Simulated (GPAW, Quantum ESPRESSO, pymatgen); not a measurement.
# How much do settings and programs move the PBE cell of Cs2SnI6?

A determination of Cs2SnI6 (doi:10.1021/ic401215x, 2013; from the Crystallography Open Database) has the symmetry Fm-3m by its coordinates and, in the standard setting, a = 11.6276 Å, at 293 K. No second independent entry passed a screen for date, conditions and known doubts. An edge of 11.6416 Å at 300 K is reported in pmc:9919842. The calculations give a static lattice, without the thermal and zero-point expansion that the measured cell holds, so a cell somewhat smaller than measured can be the better one. The base settings aren't converged: a higher cutoff moves the PBE volume by -1.5 %. Before PBE is judged against this, how far do numerical settings and the program move its result?

Method: plane-wave DFT, scalar-relativistic, without spin-orbit coupling; levels PBE, program as each step says, in Quantum ESPRESSO 7.5.

This is a report of a sequence of runs, with most program output left out.

### Step 1. The starting structure

Symmetry: Fm-3m, No. 225, cubic system. Conventional cell: a = 11.628 Å, b = 11.628 Å, c = 11.628 Å, α = 90.00°, β = 90.00°, γ = 90.00°. Nearest to Cs lie 12 I at 4.11 Å. Sn has 6 I at 2.85 Å nearest. Nearest to I lie 1 Sn at 2.85 Å and 4 Cs at 4.11 Å. Farther neighbours and most contacts between anions are not listed.

### Step 2. PBE, the base run (Quantum ESPRESSO, GBRV 1.5 ultrasoft)

The work starts with PBE at the base settings of this series. The cutoff is 544 eV.

pw.in

```
&control
  calculation = 'vc-relax'
  pseudo_dir = './'
  outdir = './tmp'
  disk_io = 'none'
  tstress = .true.
  tprnfor = .true.
  forc_conv_thr = 3.89e-04
  etot_conv_thr = 1.0e-4
  nstep = 60
/
&system
  ibrav = 0
  nat = 9
  ntyp = 3
  ecutwfc = 40
  ecutrho = 240
  occupations = 'smearing'
  smearing = 'fd'
  degauss = 0.00367
/
&electrons
  conv_thr = 4.5e-08
  mixing_beta = 0.4
  electron_maxstep = 120
/
&ions
/
&cell
  press_conv_thr = 0.15
/
ATOMIC_SPECIES
  Cs 132.905 cs_pbe_v1.uspp.F.UPF
  Sn 118.710 sn_pbe_v1.4.uspp.F.UPF
  I 126.904 i_pbe_v1.uspp.F.UPF
CELL_PARAMETERS angstrom
  0.00000000 5.81380000 5.81380000
  5.81380000 0.00000000 5.81380000
  5.81380000 5.81380000 0.00000000
ATOMIC_POSITIONS crystal
  Cs 0.25000000 0.25000000 0.25000000
  Cs 0.75000000 0.75000000 0.75000000
  Sn 0.00000000 0.00000000 0.00000000
  I 0.75464000 0.24536000 0.24536000
  I 0.24536000 0.75464000 0.24536000
  I 0.24536000 0.75464000 0.75464000
  I 0.75464000 0.24536000 0.75464000
  I 0.24536000 0.24536000 0.75464000
  I 0.75464000 0.75464000 0.24536000
K_POINTS automatic
  4 4 4 0 0 0
```

On the command line:

```
$ OMP_NUM_THREADS=1 mpirun -n 4 pw.x -nk 4 -in pw.in > pw.x.log
```

It took 7.4 min on 4 MPI ranks of Arm Neoverse V1, shared host; peak memory 1.4 GiB.

Relaxation path:

| step | energy less that of the first step (eV) | largest force (eV/Å) | volume (Å³) |
| --- | --- | --- | --- |
| 1 | 0.0000 | 0.3007 | 393.02 |
| 2 | -0.0376 | 0.2102 | 396.17 |
| 3 | -0.0685 | 0.1234 | 399.66 |
| 4 | -0.0989 | 0.0118 | 404.94 |
| 5 | -0.1176 | 0.1194 | 412.77 |
| 6 | -0.1207 | 0.1359 | 414.94 |
| 7 | -0.1250 | 0.1410 | 417.32 |
| 8 | -0.1320 | 0.1363 | 420.92 |
| 9 | -0.1417 | 0.1118 | 426.35 |
| 10 | -0.1508 | 0.0450 | 434.59 |
| 11 | -0.1517 | 0.0156 | 435.37 |
| 12 | -0.1519 | 0.0015 | 434.66 |
| 13 | -0.1519 | 0.0010 | 433.89 |
| 14 | -0.1557 | 0.0012 | 433.89 |

| conventional cell, symmetrised | before | after | change |
| --- | --- | --- | --- |
| a (Å) | 11.628 | 12.017 | +3.4 % |
| b (Å) | 11.628 | 12.017 | +3.4 % |
| c (Å) | 11.628 | 12.017 | +3.4 % |
| volume (Å³/atom) | 43.67 | 48.21 | +10.4 % |

The atoms that moved most (Å, as changes of fractional coordinates times the final cell):

| atom | dx | dy | dz | length |
| --- | --- | --- | --- | --- |
| I4 | -0.037 | 0.000 | 0.000 | 0.037 |
| I5 | 0.000 | -0.037 | 0.000 | 0.037 |
| I8 | 0.000 | 0.000 | -0.037 | 0.037 |
| I6 | 0.037 | 0.000 | 0.000 | 0.037 |
| I7 | 0.000 | 0.037 | 0.000 | 0.037 |
| I9 | 0.000 | 0.000 | 0.037 | 0.037 |

Final coordinates:

```xyz
9
Lattice="0.0000 6.0087 6.0087 6.0087 0.0000 6.0087 6.0087 6.0087 0.0000" Properties=species:S:1:pos:R:3 pbc="T T T"
Cs    3.0044    3.0044    3.0044
Cs    9.0131    9.0131    9.0131
Sn    0.0000    0.0000    0.0000
I     2.9119    6.0087    6.0087
I     6.0087    2.9119    6.0087
I     9.1056    6.0087    6.0087
I     6.0087    9.1056    6.0087
I     6.0087    6.0087    2.9119
I     6.0087    6.0087    9.1056
```

Quantum ESPRESSO ends a cell relaxation with one calculation on a basis chosen anew, whose energy isn't comparable with those of the walk. The program keeps the symmetry of the start, so no distortion to lower symmetry was tested.

Conventional cell: a = 12.0175 Å (+3.35 %); volume 48.210 Å³ an atom.

PBE: volume error +10.4 %.

### Step 3. PBE, cutoff 735 eV

This run takes the base input with another plane-wave cutoff, for wavefunctions and density alike. Stress converges more slowly with the basis than energy does, so cells feel a low cutoff first.

pw.in: that of step 2 with these lines changed.

```diff
@@ -15,4 +15,4 @@
   ntyp = 3
-  ecutwfc = 40
-  ecutrho = 240
+  ecutwfc = 54
+  ecutrho = 324
   occupations = 'smearing'
```

The job ended after 13 min (4 MPI ranks; peak memory 1.8 GiB).

Conventional cell: a = 11.9556 Å (+2.82 %); volume 47.470 Å³ an atom.

PBE, cutoff 735 eV: volume error +8.7 %, against +10.4 % for PBE; the edges move by 0.51 % at most.

### Step 4. PBE, k-mesh 3×3×3

This run takes the base input with another k-mesh, to see whether the cell has converged in Brillouin-zone sampling.

pw.in: that of step 3 with these lines changed.

```diff
@@ -15,4 +15,4 @@
   ntyp = 3
-  ecutwfc = 54
-  ecutrho = 324
+  ecutwfc = 40
+  ecutrho = 240
   occupations = 'smearing'
@@ -50,2 +50,2 @@
 K_POINTS automatic
-  4 4 4 0 0 0
+  3 3 3 0 0 0
```

It took 5.1 min on 4 MPI ranks; peak memory 1.3 GiB; 20 min of CPU time.

Conventional cell: a = 12.0259 Å (+3.43 %); volume 48.312 Å³ an atom.

PBE, k-mesh 3×3×3: volume error +10.6 %, against +10.4 % for PBE; the edges move by 0.07 % at most.

### Step 5. PBE, cutoff 408 eV

pw.in: that of step 4 with these lines changed.

```diff
@@ -15,4 +15,4 @@
   ntyp = 3
-  ecutwfc = 40
-  ecutrho = 240
+  ecutwfc = 30
+  ecutrho = 180
   occupations = 'smearing'
@@ -50,2 +50,2 @@
 K_POINTS automatic
-  3 3 3 0 0 0
+  4 4 4 0 0 0
```

The job ended after 4.1 min (4 MPI ranks; peak memory 0.97 GiB; 17 min of CPU time).

Conventional cell: a = 11.6291 Å (+0.01 %); volume 43.685 Å³ an atom.

PBE, cutoff 408 eV: volume error 0.0 %, against +10.4 % for PBE; the edges move by 3.23 % at most.

### Step 6. PBE, k-mesh 5×5×5

pw.in: that of step 5 with these lines changed.

```diff
@@ -15,4 +15,4 @@
   ntyp = 3
-  ecutwfc = 30
-  ecutrho = 180
+  ecutwfc = 40
+  ecutrho = 240
   occupations = 'smearing'
@@ -50,2 +50,2 @@
 K_POINTS automatic
-  4 4 4 0 0 0
+  5 5 5 0 0 0
```

The job ended after 9.2 min (4 MPI ranks; peak memory 1.4 GiB; 37 min of CPU time).

Conventional cell: a = 12.0225 Å (+3.40 %); volume 48.271 Å³ an atom.

PBE, k-mesh 5×5×5: volume error +10.5 %, against +10.4 % for PBE; the edges move by 0.04 % at most.

### Step 7. PBE (GPAW)

Another program, GPAW, with other potentials tests how much of the PBE result belongs to the implementation.

An ASE script drives it: GPAW 26.7.0, plane waves to 700 eV, k-mesh 4×4×4, Fermi–Dirac 0.05 eV, symmetry fixed, BFGS on atoms and cell to 0.01 eV/Å.

On the command line:

```
$ OMP_NUM_THREADS=1 mpirun -n 4 gpaw python run.py > run.log
```

Conventional cell: a = 12.0559 Å (+3.68 %); volume 48.673 Å³ an atom.

PBE (GPAW): volume error +11.5 %, against +10.4 % for PBE; the edges move by 0.32 % at most; the base run's own cutoff isn't converged, which accounts for part at most of it.

### Step 8. PBE (QE, PseudoDojo)

The next run changes the settings shown in the input.

pw.in: that of step 6 with these lines changed.

```diff
@@ -15,4 +15,4 @@
   ntyp = 3
-  ecutwfc = 40
-  ecutrho = 240
+  ecutwfc = 84
+  ecutrho = 336
   occupations = 'smearing'
@@ -32,5 +32,5 @@
 ATOMIC_SPECIES
-  Cs 132.905 cs_pbe_v1.uspp.F.UPF
-  Sn 118.710 sn_pbe_v1.4.uspp.F.UPF
-  I 126.904 i_pbe_v1.uspp.F.UPF
+  Cs 132.905 Cs.upf
+  Sn 118.710 Sn.upf
+  I 126.904 I.upf
 CELL_PARAMETERS angstrom
@@ -50,2 +50,2 @@
 K_POINTS automatic
-  5 5 5 0 0 0
+  4 4 4 0 0 0
```

On the command line:

```
$ OMP_NUM_THREADS=1 mpirun -n 4 pw.x -nk 4 -in pw.in > pw.x.log
```

Run time: 17 min. Hardware: 4 MPI ranks; peak memory 1.9 GiB.

The run was cut off at its time limit.

The time limit ended the run. More cores or a longer limit might finish it.

### Step 9. Side by side

| run | Δa (%) | ΔV (%) | largest atom shift from the start (Å) | wall time |
| --- | --- | --- | --- | --- |
| PBE | +3.35 | +10.4 | 0.037 | 7.4 min |
| PBE, cutoff 735 eV | +2.82 | +8.7 | 0.023 | 13 min |
| PBE, k-mesh 3×3×3 | +3.43 | +10.6 | 0.038 | 5.1 min |
| PBE, cutoff 408 eV | +0.01 | 0.0 | 0.044 | 4.1 min |
| PBE, k-mesh 5×5×5 | +3.40 | +10.5 | 0.038 | 9.2 min |
| PBE (GPAW) | +3.68 | +11.5 | 0.046 | – |

Shifts are changes of fractional coordinates times the final cell. Quantum ESPRESSO times are on 4 MPI ranks of Arm Neoverse V1, shared host.

### Step 10. What came out

| Quantity | Value |
| --- | --- |
| measured volume | 43.668 Å³ an atom |
| PBE, base settings | 48.210 Å³ an atom (+10.4 %) |
| range over the runs of the table | 0.0 to +11.5 % |

In words: Among the runs of the table, settings and programs move the PBE volume by 10.4 points at most (PBE, cutoff 408 eV) and single edges by 3.34 %, against a volume error of +10.4 % in the base run. A denser mesh and a higher cutoff move no edge by more than 0.54 %, so the base run isn't converged beyond that, and a plateau wasn't shown. Across programs and their potentials the volume differs by +1.1 points (PBE (GPAW)); against the run at the higher cutoff the differences are +2.8 points. For PBE (GPAW), the base run's own cutoff isn't converged, which accounts for part at most of it. Thermal and zero-point motion add to the measured volume, from a few tenths of a percent in stiff or open networks to a few percent in soft salts, soft metals and crystals of the lightest elements. A static lattice lacks it, so the fair target lies below the measured volume, by an amount that wasn't calculated. No run shown here has spin-orbit coupling, which can matter for elements this heavy. The series held 12 more runs that this account leaves out, of which 2 used unsound settings on purpose. Their results may lie outside the ranges given here.

[Logs are printed without paths, hosts, clocks, repeated set-up lines and the standing remarks that a program may print on its own settings, such as how far it seeks lower states.]

[Hosts, paths, dates, database ids (printed as entryN), source tags and the programs' standing remarks are cut or masked in the printed files.]

[Quantum ESPRESSO's closing line is left out.]
